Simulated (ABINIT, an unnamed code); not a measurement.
# P2Ru (Pnnm): changed settings of a GW run in ABINIT

A base run on P2Ru (Pnnm), then changed inputs.

Main program and level: ABINIT 10.8.3; LDA and many-body steps on it, plane waves.

Report form: the programs' logs are mostly left out.

## Step 1: Set-up

It takes space group Pnnm (No. 58, orthorhombic). The conventional cell has a = 5.117 Å, b = 5.891 Å, c = 2.871 Å, α = 90.00°, β = 90.00°, γ = 90.00°. Nearest to P lie 1 P at 2.23 Å and 3 Ru at 2.35 to 2.37 Å. Nearest to Ru lie 6 P at 2.35 to 2.37 Å. Farther neighbours are not listed.

The cell and positions come from the Crystallography Open Database and are kept as given unless a step says otherwise.

## Step 2: Screening, 4×2×4 mesh, 181 bands, screening to 176.9 eV

This step: ABINIT 10.8.3; RPA screening on LDA, plane waves, norm-conserving pseudopotentials.

The RPA dielectric matrix is built and inverted for each q.

File run.abi:

```
acell 3*1.0 Angstrom
rprim 
  5.116900000000 0.000000000000 0.000000000000
  0.000000000000 5.891500000000 0.000000000000
  0.000000000000 0.000000000000 2.870900000000
ntypat 2
znucl 15 44
natom 6
typat 1 1 1 1 2 2
xred 
  0.161700000000 0.372700000000 0.000000000000
  0.838300000000 0.627300000000 0.000000000000
  0.661700000000 0.127300000000 0.500000000000
  0.338300000000 0.872700000000 0.500000000000
  0.000000000000 0.000000000000 0.000000000000
  0.500000000000 0.500000000000 0.500000000000
pp_dirpath "pseudos"
pseudos "P.upf, Ru.upf"
ecut 40
ngkpt 4 2 4
nshiftk 1
shiftk 0 0 0
kptopt 1
chksymbreak 0
istwfk *1
occopt 1
irdwfk 1
optdriver 3
nband 181
ecuteps 6.5
inclvkb 2
awtr 1
symchi 1
indata_prefix "in"
outdata_prefix "out"
tmpdata_prefix "tmp"
```

Launch:

```
OMP_NUM_THREADS=1 mpirun -n 16 abinit run.abi > log
```

Wall time 3.8 min (16 MPI ranks of Arm Neoverse V2, shared host); peak memory 15 GiB.

This step gave:

```
ε∞ with local fields, on this mesh, along the program's q direction : 14.61
the same without local fields                                       : 15.49
plasma frequency                                                    : 28.78 eV
plane waves in the screening matrix                                 : 449
```

Local fields lower ε∞ by 6 %. On a Γ-centred mesh this coarse the value itself is usually too large, while a short band sum pulls it down.

## Step 3: Base

The self-energy is evaluated for the states that the input lists, and the levels follow from it, in one-shot runs by the linearised quasiparticle equation.

This step: G0W0 on LDA, plane waves, norm-conserving pseudopotentials.

run.abi: that of step 2 with these lines changed.

```diff
@@ -27,8 +27,19 @@
 irdwfk 1
-optdriver 3
+optdriver 4
 nband 181
+gwcalctyp 0
+ecutsigx 40
+symsigma 1
+nkptgw 3
+kptgw 
+  0.0000000000 0.5000000000 0.5000000000
+  0.0000000000 0.0000000000 0.2500000000
+  0.0000000000 0.0000000000 0.0000000000
+bdgw 
+  25 28
+  25 28
+  25 28
 ecuteps 6.5
-inclvkb 2
-awtr 1
-symchi 1
+irdscr 1
+ppmodel 1
 indata_prefix "in"
```

Run time: 28 s. Hardware: 16 MPI ranks; peak memory 9.4 GiB.

Numbers from this step:

```
G0W0 gap on the points computed              : 0.8230 eV
starting gap on the mesh                     : 0.4607 eV
k of the valence top                         : 0, 0, 0
k of the conduction bottom                   : 0, 0, 0.25
Z at the valence top                         : 0.765
Z at the conduction bottom                   : 0.778
least direct G0W0 gap on the computed points : 1.316 eV
```

The gap on the mesh goes from 0.46 eV to 0.82 eV, a correction of +0.36 eV.

## Step 4: Broadening of the poles

run.abi: that of step 3 with these lines changed.

```diff
@@ -44,2 +44,3 @@
 ppmodel 1
+zcut 0.01 eV
 indata_prefix "in"
```

Elapsed: 27 s, on 16 MPI ranks; peak memory 9.4 GiB.

This step gave:

```yaml
g0w0_gap_on_the_points_computed: 0.8230 eV
starting_gap_on_the_mesh: 0.4607 eV
k_of_the_valence_top: 0, 0, 0
k_of_the_conduction_bottom: 0, 0, 0.25
z_at_the_valence_top: 0.765
z_at_the_conduction_bottom: 0.778
least_direct_g0w0_gap_on_the_computed_points: 1.316 eV
```

Against G0W0 in ABINIT (4×2×4 mesh, 181 bands, screening to 176.9 eV, Godby-Needs plasmon pole), the gap moves by +0.000 eV.

## Step 5: Point off the mesh

run.abi: that of step 4 with these lines changed.

```diff
@@ -32,11 +32,7 @@
 symsigma 1
-nkptgw 3
+nkptgw 1
 kptgw 
-  0.0000000000 0.5000000000 0.5000000000
-  0.0000000000 0.0000000000 0.2500000000
-  0.0000000000 0.0000000000 0.0000000000
+  0.137 0.291 0
 bdgw 
-  25 28
-  25 28
-  25 28
+  26 27
 ecuteps 6.5
@@ -44,3 +40,2 @@
 ppmodel 1
-zcut 0.01 eV
 indata_prefix "in"
```

Wall time 1.9 s (16 MPI ranks); peak memory 0.06 GiB.

The run stopped with an error after 1.9 s.

The program's words: k-point [ 1.3700E-01,  2.9100E-01,  0.0000E+00]  not in the list of k points treated in the preparatory SCF run. Change kptgw, or shiftk of previous run.

The fault put into this input: point off the mesh.

## Step 6: Side by side

Times are wall times on 16 MPI ranks of Arm Neoverse V2, shared host, good to a factor of about two. A run's time includes the screening step that it read.

```
                    run   mesh  bands  screening cutoff (eV)  DFT gap (eV)  gap on the mesh (eV)  direct (eV)  ε∞ used     time
                   base  4×2×4    181                  176.9         0.461                 0.823        1.316    14.61  4.3 min
broadening of the poles  4×2×4    181                  176.9         0.461                 0.823        1.316    14.61  4.3 min
```

## Step 7: Results

| Item | Value |
| --- | --- |
| base | 0.823 eV |
| broadening of the poles | 0.823 eV |
| known limits | not at the basis limit; no spin polarisation; d states lean on the start; no spin-orbit coupling; coarse k mesh |

In words: Broadening of the poles: no change against base (keys changed: zcut). Bands and cutoff are finite, so the gap is not at the basis limit. The miss can reach some tenths of an eV and take either sign; the mesh is an error of its own. In the G0W0 runs levels were corrected at 3 k points alone, so a gap called «on the mesh» is the least over those, and an edge elsewhere would be missed. The 4×2×4 mesh is coarse for this cell, which bears on the long-range parts of exchange and screening. The runs have no spin polarisation. For a closed low-spin shell that is the natural state; where a d or f shell is open it is a constraint, and the gap is then not the crystal's own. With d states at the gap, one-shot GW leans hard on its start. The many-body steps are scalar-relativistic: spin-orbit coupling is not in them.

[Paths, hosts, dates, memory and timing lines, banners, echoed tables and standing remarks are left out of the program output.]

[Logs are printed without paths, hosts, clocks, repeated set-up lines and the standing remarks that a program may print on its own settings, such as how far it seeks lower states.]

[Runs of the session that timed out or met a known fault of the program may be left out.]

[Hosts, paths, dates, database ids (printed as entryN), source tags and the programs' standing remarks are cut or masked in the printed files.]

[G0W0 gaps are taken among the corrected bands and points alone; a level outside them can change the order at an edge.]

[Where the unnamed code stands beside ABINIT at settings called matched, ABINIT's density can come from a denser mesh and the files from another edition; pairs whose starting gaps differed by over 0.03 eV were left out, so agreement reads better than it is.]
